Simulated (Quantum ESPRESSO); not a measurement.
Consider LiF (Griceite, Fm-3m).

```
F Li
1.0
     0.00000    2.01400    2.01400
     2.01400    0.00000    2.01400
     2.01400    2.01400    0.00000
F Li
1 1
Direct
  0.50000 0.50000 0.50000
  0.00000 0.00000 0.00000
```

Absorber: atom 1, with 6 Li at 2.01 Å (octahedral, site symmetry m-3m). Method: Quantum ESPRESSO XSpectra, PBE, full core hole (charged cell), 16-atom cell with 5.7 Å between holes, 5×5×5 k points, dipole transitions, Lorentzian half width 0.3 eV up to 4 eV, rising linearly to 2.5 eV at 25 eV (counted from xe0, 3.8 eV below the zero used here).

What does the F K edge look like?

Main maxima up to 24 eV above the zero (height): 5.4 eV (2.39). A K edge sees empty p states on the absorber. The total-energy difference plus the lowest empty eigenvalue puts the zero at 697.29 eV. One term is added: -9.97 eV, since the hole is spin-paired here and a spin-polarised one costs that much less in the free atom (computed apart). The photon energy is then 687.32 eV. The functional and the charged cell's background leave an error of a few eV in such absolute values.

The F K spectrum (energy from the lowest empty level; intensity scaled to a mean of 1 over the first 20 eV; the points at xe0, where the cut of filled states can leave a spike, are interpolated):

| E (eV) | intensity |
| --- | --- |
| -2.0 | 0.04 |
| -1.5 | 0.05 |
| -1.0 | 0.06 |
| -0.5 | 0.08 |
| 0.0 | 0.12 |
| 0.5 | 0.22 |
| 1.0 | 0.36 |
| 1.5 | 0.54 |
| 2.0 | 0.95 |
| 2.5 | 1.69 |
| 3.0 | 2.12 |
| 3.5 | 2.27 |
| 4.0 | 2.33 |
| 4.5 | 2.35 |
| 5.0 | 2.36 |
| 5.5 | 2.37 |
| 6.0 | 2.18 |
| 6.5 | 1.93 |
| 7.0 | 1.66 |
| 7.5 | 1.40 |
| 8.0 | 1.22 |
| 8.5 | 1.08 |
| 9.0 | 0.98 |
| 9.5 | 0.94 |
| 10.0 | 0.95 |
| 10.5 | 0.97 |
| 11.0 | 0.95 |
| 11.5 | 0.86 |
| 12.0 | 0.74 |
| 12.5 | 0.63 |
| 13.0 | 0.54 |
| 13.5 | 0.48 |
| 14.0 | 0.44 |
| 14.5 | 0.41 |
| 15.0 | 0.39 |
| 15.5 | 0.37 |
| 16.0 | 0.36 |
| 16.5 | 0.36 |
| 17.0 | 0.36 |
| 17.5 | 0.36 |
| 18.0 | 0.37 |
| 18.5 | 0.39 |
| 19.0 | 0.41 |
| 19.5 | 0.44 |
| 20.0 | 0.48 |
| 20.5 | 0.52 |
| 21.0 | 0.56 |
| 21.5 | 0.61 |
| 22.0 | 0.65 |
| 22.5 | 0.70 |
| 23.0 | 0.75 |
| 23.5 | 0.80 |
| 24.0 | 0.85 |
| 24.5 | 0.92 |
| 25.0 | 0.98 |
| 25.5 | 1.04 |
| 26.0 | 1.09 |
| 26.5 | 1.12 |
| 27.0 | 1.12 |
| 27.5 | 1.10 |
| 28.0 | 1.05 |
| 28.5 | 0.98 |
| 29.0 | 0.91 |
| 29.5 | 0.83 |
| 30.0 | 0.76 |
| 30.5 | 0.69 |
| 31.0 | 0.64 |
| 31.5 | 0.60 |
| 32.0 | 0.57 |

The holes are only 5.7 Å apart, so the shape is probably not converged with cell size; no larger cell was run here. Lifetime broadening is put in by hand, and intensities beyond about 20 eV depend on it and on the partial waves; weight that the partial waves miss at high energy is lost. The structure is a published determination, not relaxed.

Run times and hardware (PBE, LiF, cutoff 57 Ry), on shared hosts:

| program | run | atoms | k-mesh | core hole | hardware | wall time |
| --- | --- | --- | --- | --- | --- | --- |
| Quantum ESPRESSO's pw.x | SCF | 2 | 11×11×11 | – | 8 MPI ranks of Arm Neoverse N1 | 2.6 s |
| Quantum ESPRESSO's pw.x | SCF | 16 | 4×4×4 | FCH | 8 MPI ranks of Arm Neoverse N1 | 30 s |
| Quantum ESPRESSO's xspectra.x | a stored spectrum broadened anew | 16 | 5×5×5 | FCH | 1 thread of Arm Neoverse N1 | 2.3 s |

Each time is that of one step. Some steps read the files of earlier runs, which need not all be listed here.

[Banner, clock and machine lines of the logs are left out without a mark of their own.]

[Logs are printed without paths, hosts, clocks, repeated set-up lines and the standing remarks that a program may print on its own settings, such as how far it seeks lower states.]

[Hosts, paths, dates, database ids (printed as entryN), source tags and the programs' standing remarks are cut or masked in the printed files.]

[Lists of maxima count a maximum above −3 eV only where it reaches 4 % of the highest in the window and stands out from its surroundings by 2 % of it (1.5 % where it reaches 55 %); shoulders and weaker maxima are passed over, and of the rest the first, up to two pre-edge ones and the few strongest are named.]

[This study's Quantum ESPRESSO runs used version 7.5.]
